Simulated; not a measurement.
**Sb_Ga in GaN (F-43m), charge +2**

Aim: the structure, spin and electronic states of Sb_Ga in GaN (F-43m) with charge +2. The model is a cell of 54 host atoms with 1 Ga taken out and 1 Sb put in.

Main program and level: unnamed code; plane-wave PAW DFT, r2SCAN; relaxation and single points of a defect supercell at fixed charge in a uniform background.

### 1. Set-up

The cell holds 54 atoms: 26 Ga, 27 N and 1 Sb. Its edges and angles: a = 9.542 Å, b = 9.542 Å, c = 9.542 Å, α = 60.0°, β = 60.0°, γ = 60.0°. It derives from GaN (space group F-43m). Nearest the centre at fractional (0.333, 0.667, 0.667): Sb35 at 0.00 Å, N30 at 1.95 Å, N18 at 1.95 Å, N34 at 1.95 Å, N36 at 1.95 Å, Ga33 at 3.18 Å, Ga17 at 3.18 Å, Ga29 at 3.18 Å. The cell carries charge +2.

As a file:

```xyz
54
Lattice="0.0000 6.7473 6.7473 6.7473 0.0000 6.7473 6.7473 6.7473 0.0000" Properties=species:S:1:pos:R:3 pbc="T T T"
Ga    0.0000    0.0000    0.0000
N     1.1245    1.1245    1.1245
Ga    2.2491    2.2491    0.0000
N     3.3736    3.3736    1.1245
Ga    4.4982    4.4982    0.0000
N     5.6227    5.6227    1.1245
Ga    2.2491    0.0000    2.2491
N     3.3736    1.1245    3.3736
Ga    4.4982    2.2491    2.2491
N     5.6227    3.3736    3.3736
Ga    6.7473    4.4982    2.2491
N     7.8718    5.6227    3.3736
Ga    4.4982    0.0000    4.4982
N     5.6227    1.1245    5.6227
Ga    6.7473    2.2491    4.4982
N     7.8718    3.3736    5.6227
Ga    8.9964    4.4982    4.4982
N    10.1209    5.6227    5.6227
Ga    0.0000    2.2491    2.2491
N     1.1245    3.3736    3.3736
Ga    2.2491    4.4982    2.2491
N     3.3736    5.6227    3.3736
Ga    4.4982    6.7473    2.2491
N     5.6227    7.8718    3.3736
Ga    2.2491    2.2491    4.4982
N     3.3736    3.3736    5.6227
Ga    4.4982    4.4982    4.4982
N     5.6227    5.6227    5.6227
Ga    6.7473    6.7473    4.4982
N     7.8718    7.8718    5.6227
Ga    4.4982    2.2491    6.7473
N     5.6227    3.3736    7.8718
Ga    6.7473    4.4982    6.7473
N     7.8718    5.6227    7.8718
Sb    8.9964    6.7473    6.7473
N    10.1209    7.8718    7.8718
Ga    0.0000    4.4982    4.4982
N     1.1245    5.6227    5.6227
Ga    2.2491    6.7473    4.4982
N     3.3736    7.8718    5.6227
Ga    4.4982    8.9964    4.4982
N     5.6227   10.1209    5.6227
Ga    2.2491    4.4982    6.7473
N     3.3736    5.6227    7.8718
Ga    4.4982    6.7473    6.7473
N     5.6227    7.8718    7.8718
Ga    6.7473    8.9964    6.7473
N     7.8718   10.1209    7.8718
Ga    4.4982    4.4982    8.9964
N     5.6227    5.6227   10.1209
Ga    6.7473    6.7473    8.9964
N     7.8718    7.8718   10.1209
Ga    8.9964    8.9964    8.9964
N    10.1209   10.1209   10.1209
```

Known beforehand: the electronic dielectric constant, 6.00, and the static one, 10.56, computed on the host (DFPT, PBEsol, on the r2SCAN cell), and a cell off the functional's own equilibrium shifts the ionic part.

The cell's shortest repeat is 9.5 Å.

### 2. Relaxing the atoms, r2SCAN

Each atom starts 0.05 Å or so off its site in a random direction: a symmetric start keeps its symmetry, and would miss off-centre moves and Jahn–Teller distortions. Forces are taken on a 2×2×2 shifted mesh. The cell holds 2 electrons fewer than the neutral one, with a uniform background that keeps it neutral on the whole.

qp2.relax/input.yaml reads:

```yaml
crystal:
  lattice:
    - [0.0, 6.74729083, 6.74729083]
    - [6.74729083, 0.0, 6.74729083]
    - [6.74729083, 6.74729083, 0.0]
  atoms:
    - { symbol: Ga, position: [0.0, 0.0, 0.0] }
    - { symbol: "N", position: [0.08333333, 0.08333333, 0.08333333] }
    - { symbol: Ga, position: [0.0, 0.0, 0.33333333] }
    - { symbol: "N", position: [0.08333333, 0.08333333, 0.41666667] }
    - { symbol: Ga, position: [0.0, 0.0, 0.66666667] }
    - { symbol: "N", position: [0.08333333, 0.08333333, 0.75] }
    - { symbol: Ga, position: [0.0, 0.33333333, 0.0] }
    - { symbol: "N", position: [0.08333333, 0.41666667, 0.08333333] }
    - { symbol: Ga, position: [0.0, 0.33333333, 0.33333333] }
    - { symbol: "N", position: [0.08333333, 0.41666667, 0.41666667] }
    - { symbol: Ga, position: [0.0, 0.33333333, 0.66666667] }
    - { symbol: "N", position: [0.08333333, 0.41666667, 0.75] }
    - { symbol: Ga, position: [0.0, 0.66666667, 0.0] }
    - { symbol: "N", position: [0.08333333, 0.75, 0.08333333] }
    - { symbol: Ga, position: [0.0, 0.66666667, 0.33333333] }
    - { symbol: "N", position: [0.08333333, 0.75, 0.41666667] }
    - { symbol: Ga, position: [0.0, 0.66666667, 0.66666667] }
    - { symbol: "N", position: [0.08333333, 0.75, 0.75] }
    - { symbol: Ga, position: [0.33333333, 0.0, 0.0] }
    - { symbol: "N", position: [0.41666667, 0.08333333, 0.08333333] }
    - { symbol: Ga, position: [0.33333333, 0.0, 0.33333333] }
    - { symbol: "N", position: [0.41666667, 0.08333333, 0.41666667] }
    - { symbol: Ga, position: [0.33333333, 0.0, 0.66666667] }
    - { symbol: "N", position: [0.41666667, 0.08333333, 0.75] }
    - { symbol: Ga, position: [0.33333333, 0.33333333, 0.0] }
    - { symbol: "N", position: [0.41666667, 0.41666667, 0.08333333] }
    - { symbol: Ga, position: [0.33333333, 0.33333333, 0.33333333] }
    - { symbol: "N", position: [0.41666667, 0.41666667, 0.41666667] }
    - { symbol: Ga, position: [0.33333333, 0.33333333, 0.66666667] }
    - { symbol: "N", position: [0.41666667, 0.41666667, 0.75] }
    - { symbol: Ga, position: [0.33333333, 0.66666667, 0.0] }
    - { symbol: "N", position: [0.41666667, 0.75, 0.08333333] }
    - { symbol: Ga, position: [0.33333333, 0.66666667, 0.33333333] }
    - { symbol: "N", position: [0.41666667, 0.75, 0.41666667] }
    - { symbol: Sb, position: [0.33333333, 0.66666667, 0.66666667] }
    - { symbol: "N", position: [0.41666667, 0.75, 0.75] }
    - { symbol: Ga, position: [0.66666667, 0.0, 0.0] }
    - { symbol: "N", position: [0.75, 0.08333333, 0.08333333] }
    - { symbol: Ga, position: [0.66666667, 0.0, 0.33333333] }
    - { symbol: "N", position: [0.75, 0.08333333, 0.41666667] }
    - { symbol: Ga, position: [0.66666667, 0.0, 0.66666667] }
    - { symbol: "N", position: [0.75, 0.08333333, 0.75] }
    - { symbol: Ga, position: [0.66666667, 0.33333333, 0.0] }
    - { symbol: "N", position: [0.75, 0.41666667, 0.08333333] }
    - { symbol: Ga, position: [0.66666667, 0.33333333, 0.33333333] }
    - { symbol: "N", position: [0.75, 0.41666667, 0.41666667] }
    - { symbol: Ga, position: [0.66666667, 0.33333333, 0.66666667] }
    - { symbol: "N", position: [0.75, 0.41666667, 0.75] }
    - { symbol: Ga, position: [0.66666667, 0.66666667, 0.0] }
    - { symbol: "N", position: [0.75, 0.75, 0.08333333] }
    - { symbol: Ga, position: [0.66666667, 0.66666667, 0.33333333] }
    - { symbol: "N", position: [0.75, 0.75, 0.41666667] }
    - { symbol: Ga, position: [0.66666667, 0.66666667, 0.66666667] }
    - { symbol: "N", position: [0.75, 0.75, 0.75] }
  host:
    repeats: [3, 3, 3]
    atoms:
      - { symbol: Ga, position: [0.0, 0.0, 0.0] }
      - { symbol: "N", position: [0.25, 0.25, 0.25] }
total_charge: 2
basis:
  ecutwfc: 500
  xc_grid: 2
hamiltonian:
  xc: r2scan
  pseudopotentials: { kind: paw, paw: { folder: soft_1 } }
kpoints:
  mp_grid: { grid: [2, 2, 2], shift: [0.5, 0.5, 0.5] }
scf:
  occupations: { method: fixed }
  max_iter: 100
output:
  forces: true
  charged_corrections:
    epsilon: 6.0
    static_epsilon: 10.56
    defect_position: [0.333333, 0.666667, 0.666667]
relax:
  f_tol: 0.02
  max_steps: 80
  random_displacement: { amplitude: 0.05, seed: 3484 }
checkpoint:
  write: "../qp2.relax.run"
  compress: false
  write_wavefunctions: true
  write_every: 100000
```

Run with:

```sh
dft run input.yaml --threads 4 --pin off --max-ram 15073MiB --backend cpu --events-out ev --progress --plain --runs-dir out
```

Numbers of over 12 decimals in the logs are rounded to 6 here.

Output:

```text
[... repeated set-up lines and file paths are left out, and long positions are rounded to six places ...]
Engine: dft, aarch64-unknown-linux-gnu
Pseudopotentials: kind: paw
Pseudopotential: Ga, paw, valence charge 13, recommended cutoff 500 eV (meta_gga), soft_1/Ga.paw
Pseudopotential: N, paw, valence charge 5, recommended cutoff 500 eV (meta_gga), soft_1/N.paw
Pseudopotential: Sb, paw, valence charge 15, recommended cutoff 500 eV (meta_gga), soft_1/Sb.paw
Functional definition: r2SCAN
  parameter k0 = 0.174
  parameter k1 = 0.065
  parameter a1 = 4.9479
  exchange = r2scan_x(k0 = k0, k1 = k1, a1 = a1)
  correlation = r2scan_c
Crystal: 54 atoms, lattice volume = 614.353 Å³
Basis set: ecut = 500 eV, 15593 PW (Γ), exchange–correlation on 144×144×144 points (8 copies of the dense FFT grid, shifted against one another)
Bands: 297, of which v1, the nominal top of the filled ones, is band 243 counted from 1 (242 counted from 0)
Symmetry: 1 space group operations
k-points: 4 of 8 (time reversal used)
Non-local potential: Ga, projectors of the file, l = 0: 2, l = 1: 2, l = 2: 3, l = 3: 1
Non-local potential: N, projectors of the file, l = 0: 2, l = 1: 2, l = 2: 1
Non-local potential: Sb, projectors of the file, l = 0: 2, l = 1: 2, l = 2: 2, l = 3: 1
PAW form: soft (Blöchl's): semilocal exchange-correlation on the pseudo side does not see the compensation charge
PAW frozen core: Ga, regenerated for the run's functional (the file was generated under x = pbe(κ = 0.804, μ = 0.219515), c = pbe(β = 0.066725))
PAW frozen core: N, regenerated for the run's functional (the file was generated under x = pbe(κ = 0.804, μ = 0.219515), c = pbe(β = 0.066725))
PAW frozen core: Sb, regenerated for the run's functional (the file was generated under x = pbe(κ = 0.804, μ = 0.219515), c = pbe(β = 0.066725))
PAW one-centre angular grid: Ga, 590 points (default); XC on 160 Gauss nodes
PAW one-centre angular grid: N, 302 points (default); XC on 160 Gauss nodes
PAW one-centre angular grid: Sb, 590 points (default); XC on 160 Gauss nodes
Initial density: superposition of atomic densities (chi_scale 0.1, normalization cell, long waves kept (reshape's long-wave potential 0.08 eV rms))
Initial wavefunctions: pseudopotential atomic-orbital guess
Functional: x = r2scan, c = r2scan; τ floored in thin density (d = 2e-4 eV/Å³)
SCF iter   1: F=—  HF=-115508.495018 eV  |F-HF|=—  |Δ(HF+E_count)|=         —  Δρ=1.29e-1  dr2=8.21e1  dr2_τ=7.85e0  ethr=3.10e-3  ⟨swp⟩=5.0  Hψ=3978  notcnv=0  defer=203
preconditioner: auto → Resta (q_TF=auto, 2.624 Å⁻¹)  ε∞=4.2  [insulator: Δε(μ)=3.364 eV  Ē_g=18.445 eV  n_scr=168 (ndim 8)  ℏωp=33.0 eV  f_vac=0.000  ε∞_Penn≈4.2]
SCF iter   2: F=—  HF=-115488.791431 eV  |F-HF|=—  |Δ(HF+E_count)|=    1.97e1  Δρ=5.54e-2  dr2=1.17e1  dr2_τ=1.09e0  ethr=3.10e-3  ⟨swp⟩=3.0  Hψ=2286  notcnv=0  defer=203
SCF iter   3: F=—  HF=-115488.708799 eV  |F-HF|=—  |Δ(HF+E_count)|=   8.26e-2  Δρ=1.87e-2  dr2=1.82e0  dr2_τ=1.17e-1  ethr=2.42e-3  ⟨swp⟩=2.8  Hψ=1321  notcnv=0  defer=205
SCF iter   4: F=—  HF=-115488.546407 eV  |F-HF|=—  |Δ(HF+E_count)|=   1.62e-1  Δρ=4.93e-3  dr2=8.44e-2  dr2_τ=3.47e-3  ethr=3.74e-4  ⟨swp⟩=4.0  Hψ=1986  notcnv=0  defer=208
SCF iter   5: F=—  HF=-115488.604136 eV  |F-HF|=—  |Δ(HF+E_count)|=   5.77e-2  Δρ=1.81e-3  dr2=2.00e-2  dr2_τ=2.44e-3  ethr=1.74e-5  ⟨swp⟩=3.0  Hψ=2264  notcnv=0  defer=208
SCF iter   6: F=—  HF=-115488.593397 eV  |F-HF|=—  |Δ(HF+E_count)|=   1.07e-2  Δρ=4.52e-4  dr2=1.46e-3  dr2_τ=7.21e-5  ethr=4.11e-6  ⟨swp⟩=3.0  Hψ=1959  notcnv=0  defer=208
SCF iter   7: F=—  HF=-115488.593741 eV  |F-HF|=—  |Δ(HF+E_count)|=   3.44e-4  Δρ=1.95e-4  dr2=2.13e-4  dr2_τ=2.94e-5  ethr=3.00e-7  ⟨swp⟩=2.0  Hψ=1972  notcnv=0  defer=208
SCF iter   8: F=—  HF=-115488.593752 eV  |F-HF|=—  |Δ(HF+E_count)|=   1.05e-5  Δρ=6.63e-5  dr2=2.52e-5  dr2_τ=1.61e-6  ethr=4.39e-8  ⟨swp⟩=2.0  Hψ=1946  notcnv=0  defer=208
SCF iter   9: F=-115488.593755 eV  HF=-115488.593757 eV  |F-HF|=1.45e-6  |Δ(HF+E_count)|=   5.27e-6  Δρ=2.17e-5  dr2=3.02e-6  dr2_τ=2.48e-7  ethr=2.06e-9  ⟨swp⟩=4.0  Hψ=4038  notcnv=0
SCF 1 converged in 9 iterations: F = -115488.593755 eV  dr2 = 3.02e-6
  greatest PAW one-centre occupation: 0.996 electrons in one spin orbital (limit 2), on the Sb atom at site 34 (counted from 0), in its partial waves of l = 2
relax step   1: F+E_penalty+E_count = -115488.59375543 eV  Δ(F+E_penalty+E_count) = +0.000e0 eV  max|allowed force component| = 2.655e0 eV/Å  Δτ_max = 0.0000 Å  (9 SCF iters, dr2 threshold 1.00e-5 eV, accepted)
[... the SCF cycles and remarks between the steps are left out from here to the last step ...]
relax step   2: F+E_penalty+E_count = -115490.06907032 eV  Δ(F+E_penalty+E_count) = -1.475e0 eV  max|allowed force component| = 7.539e-1 eV/Å  Δτ_max = 0.0816 Å  (7 SCF iters, dr2 threshold 1.00e-4 eV, accepted)
relax step   3: F+E_penalty+E_count = -115490.41014470 eV  Δ(F+E_penalty+E_count) = -3.411e-1 eV  max|allowed force component| = 1.259e-2 eV/Å  Δτ_max = 0.0607 Å  (6 SCF iters, dr2 threshold 3.55e-5 eV, accepted)
iter 1 solved again at ethr=1.59e-9 eV; its pass at ethr=3.10e-3 eV (dr2=7.73e-6 eV) is discarded
SCF iter   1: F=—  HF=-115490.410148 eV  |F-HF|=—  |Δ(HF+E_count)|=         —  Δρ=3.51e-5  dr2=7.73e-6  dr2_τ=6.28e-7  ethr=1.59e-9  ⟨swp⟩=1.0  Hψ=3004  notcnv=0  defer=193
SCF iter   2: F=—  HF=-115490.410148 eV  |F-HF|=—  |Δ(HF+E_count)|=   2.62e-7  Δρ=1.86e-5  dr2=2.25e-6  dr2_τ=9.70e-8  ethr=1.59e-9  ⟨swp⟩=2.0  Hψ=1931  notcnv=0  defer=193
SCF iter   3: F=—  HF=-115490.410149 eV  |F-HF|=—  |Δ(HF+E_count)|=   6.96e-7  Δρ=1.09e-5  dr2=7.67e-7  dr2_τ=1.43e-8  ethr=4.62e-10  ⟨swp⟩=3.0  Hψ=2124  notcnv=0  defer=193
SCF iter   4: F=-115490.410149 eV  HF=-115490.410149 eV  |F-HF|=1.44e-8  |Δ(HF+E_count)|=   3.84e-7  Δρ=2.30e-6  dr2=2.81e-8  dr2_τ=3.60e-9  ethr=2.06e-11  ⟨swp⟩=3.0  Hψ=4121  notcnv=0
SCF 4 converged in 4 iterations: F = -115490.410149 eV  dr2 = 2.81e-8
relax step   4: F+E_penalty+E_count = -115490.41014895 eV  Δ(F+E_penalty+E_count) = -4.252e-6 eV  max|allowed force component| = 1.263e-2 eV/Å  Δτ_max = 0.0000 Å  (4 SCF iters, accepted)
NSCF: frozen V_eff on 4 k-points
the band table was solved once a step of the walk had ended and its energy, with any forces and stress, was formed, with the checks that follow a solve (4762 applications of the Hamiltonian). They found nothing against the state; [...]
iter 1 solved again at ethr=5.79e-12 eV; its pass at ethr=3.10e-3 eV (dr2=2.81e-8 eV) is discarded
SCF iter   1: F=—  HF=-115490.410149 eV  |F-HF|=—  |Δ(HF+E_count)|=         —  Δρ=2.30e-6  dr2=2.81e-8  dr2_τ=3.59e-9  ethr=5.79e-12  ⟨swp⟩=1.0  Hψ=3304  notcnv=0
SCF iter   2: F=-115490.410149 eV  HF=-115490.410149 eV  |F-HF|=2.52e-9  |Δ(HF+E_count)|=   1.86e-9  Δρ=9.60e-7  dr2=5.47e-9  dr2_τ=4.60e-10  ethr=5.78e-12  ⟨swp⟩=3.0  Hψ=3128  notcnv=0
SCF 5 converged in 2 iterations: F = -115490.410149 eV  dr2 = 5.47e-9
NSCF: frozen V_eff on 4 k-points
the band table was solved once a step of the walk had ended and its energy, with any forces and stress, was formed, with the checks that follow a solve (3615 applications of the Hamiltonian). They found nothing against the state; [...]
SCF converged after 2 iterations
Free energy (F): -115490.410149 eV
Harris-Foulkes:  -115490.410149 eV  (|F-HF|=2.52e-9)
Internal energy: -115490.410149 eV  (E = F + TS)
E sigma→0 (E₀):  -115490.410149 eV
Fermi energy:    9.637420 eV
--- Per-component energies (eV) ---
  E_band       = -445.101782
  E_kinetic    = 6523.448241
  E_local      = -38060.682157  (includes V_loc(G=0)·N_el)
  E_nonlocal   = -951.499187
  E_hartree    = 23890.477861
  E_xc         = -3143.245291
  E_vxc        = -3792.286808  (∫ρ·V_xc dr)
  E_paw        = -60377.247817  (= ΣΔE_a)
  E_vpaw       = -12151.985375  (= ΣTr[D̂ρ^β])
  E_aug_tail   = 0.000510  (compensation charges beyond the density's cutoff)
  E_vtau       = 206.947071  (kinetic-family band-sum trace: ∫τ·v_τ [+ j·A + Jᵃ·Aᵃ] dr)
  E_ewald      = -43354.390418
  E_core_change = -17.271892  (= ΣΔE_core)
  E_smearing   = -0.000000  (= −TS)
  E_closure    = 0.000000  (closes the sum)
  E_deformation_potential = 36.666997  (in the stress; not in F)
  Σ components = -115490.410149   (vs F -115490.410149, Δ=0.00e0)
--- Forces (eV/Å), atoms counted from 1 ---
  atom   1  Ga    -0.00256455    -0.00044581    -0.00073869
  atom   2  N     -0.00167603    -0.00012375     0.00225485
  [... 14 atoms left out ...]
  atom  17  Ga    -0.00296147     0.00391854     0.00074103
  atom  18  N     -0.01263543     0.00345074     0.00990383
  [... 6 atoms left out ...]
  atom  25  Ga     0.00534398     0.00550239    -0.00223052
  [... 3 atoms left out ...]
  atom  29  Ga     0.00077747    -0.00239246    -0.00136835
  atom  30  N      0.00486844    -0.01249434     0.00350907
  [... 2 atoms left out ...]
  atom  33  Ga     0.00314695    -0.00242827    -0.00405023
  atom  34  N      0.00262593     0.00649362    -0.00816359
  atom  35  Sb    -0.00084074    -0.00633956     0.00052352
  atom  36  N     -0.00122593    -0.00084936    -0.00276838
  [... 10 atoms left out ...]
  atom  47  Ga    -0.00848325    -0.00035232     0.00509373
  [... 7 atoms left out ...]
  max |Σ_I F_I| component: 7.21e-4 eV/Å
--- Charged-cell corrections in eV (Makov–Payne, q = +2.000 e, ε = 10.560) ---
  F (periodic)     = -115490.410149  (uncorrected; the corrections below are reported, never added to it)
  E_corr1          = +0.926584  (monopole, q²α_M/2εL)
  F Makov-Payne    = -115489.483565  (F + E_corr1; no measured alignment; for a localised charge, not one spread in a band: unchecked)
  no potential alignment in this run, which stands beside a crystal: run the host's input off dft write-host-input, and read the two finished runs by dft place-levels (neither reads a slab, a wire or a sheet, whose cell leaves a vacuum)
--- Band table (eV) ---
  k-point 0: bands = ["-20.7596", "-20.7593", "-20.7592", "-20.6318", [... 289 left out ...] "18.9204", "19.0308", "19.2270", "19.7945"]
  k-point 1: bands = ["-20.7596", "-20.7593", "-20.7592", "-20.6318", [... 289 left out ...] "18.6904", "18.7508", "19.1939", "19.4570"]
  [... further k-points left out ...]
--- Relaxed structure (4 steps of the walk, 4 accepted, 0 SCFs on fresh bases) ---
  F+E_penalty+E_count = -115490.41014895 eV   max|allowed force component| = 1.263e-2 eV/Å
  atoms:
    - { symbol: Ga, position: [-0.001004, 0.000896, 0.001017] }
    - { symbol: N, position: [0.083264, 0.083325, 0.083450] }
    [... 14 atoms left out ...]
    - { symbol: Ga, position: [-0.004140, 0.664431, 0.664445] }
    - { symbol: N, position: [0.077499, 0.751892, 0.751995] }
    [... 6 atoms left out ...]
    - { symbol: Ga, position: [0.330928, 0.329377, 0.008599] }
    [... 3 atoms left out ...]
    - { symbol: Ga, position: [0.330949, 0.329340, 0.664476] }
    - { symbol: N, position: [0.418451, 0.410976, 0.751994] }
    [... 2 atoms left out ...]
    - { symbol: Ga, position: [0.330964, 0.664384, 0.329452] }
    - { symbol: N, position: [0.418446, 0.751896, 0.411084] }
    - { symbol: Sb, position: [0.333225, 0.666677, 0.666791] }
    - { symbol: N, position: [0.418480, 0.751938, 0.751994] }
    [... 10 atoms left out ...]
    - { symbol: Ga, position: [0.675055, 0.329350, 0.664564] }
    [... 7 atoms left out ...]
```

Wall time 3.7 min (4 threads of Arm Neoverse V2, shared host); peak memory 5.2 GiB.

Step by step:

```
step  energy less that of the first step (eV)  largest force component (eV/Å)
   1                                   0.0000                          2.6555
   2                                  -1.4753                          0.7539
   3                                  -1.8164                          0.0126
   4                                  -1.8164                          0.0126
```

The atoms that moved most (Å, from the sites as typed, ahead of the random displacement):

```
atom      dx      dy      dz  length
Ga51  -0.043   0.031   0.042   0.068
Ga17  -0.031  -0.043  -0.042   0.068
Ga29  -0.042  -0.031  -0.042   0.067
Ga23   0.042  -0.031   0.042   0.067
Ga53  -0.031   0.042   0.042   0.067
 Ga5   0.042  -0.042   0.031   0.067
Ga31   0.042   0.042  -0.030   0.067
Ga21   0.030  -0.042   0.042   0.067
```

The largest force component ends at 0.0126 eV/Å, within the tolerance of 0.02 eV/Å. The energy fell by 1.82 eV, counted from the randomly displaced start.

Neighbours of Sb35 at the end:

```
atom  distance (Å)
 N30         1.992
 N34         1.992
 N36         1.992
 N18         1.992
Ga13         3.240
Ga25         3.240
Ga47         3.240
Ga31         3.241
Ga53         3.241
Ga23         3.241
 Ga5         3.241
Ga33         3.241
Ga29         3.241
Ga21         3.241
Ga51         3.241
Ga17         3.241
```

[end of part 1 of 2]

[Logs are printed without paths, hosts, clocks, repeated set-up lines and the standing remarks that a program may print on its own settings, such as how far it seeks lower states.]

[Hosts, paths, dates, database ids (printed as entryN), source tags and the programs' standing remarks are cut or masked in the printed files.]

[A defect's name tells the site on which it was built; relaxed atoms can leave that site.]

[For some hosts the program warned that the k-mesh of the response run may be too coarse for force constants and the static dielectric constant; such warnings are not shown here.]
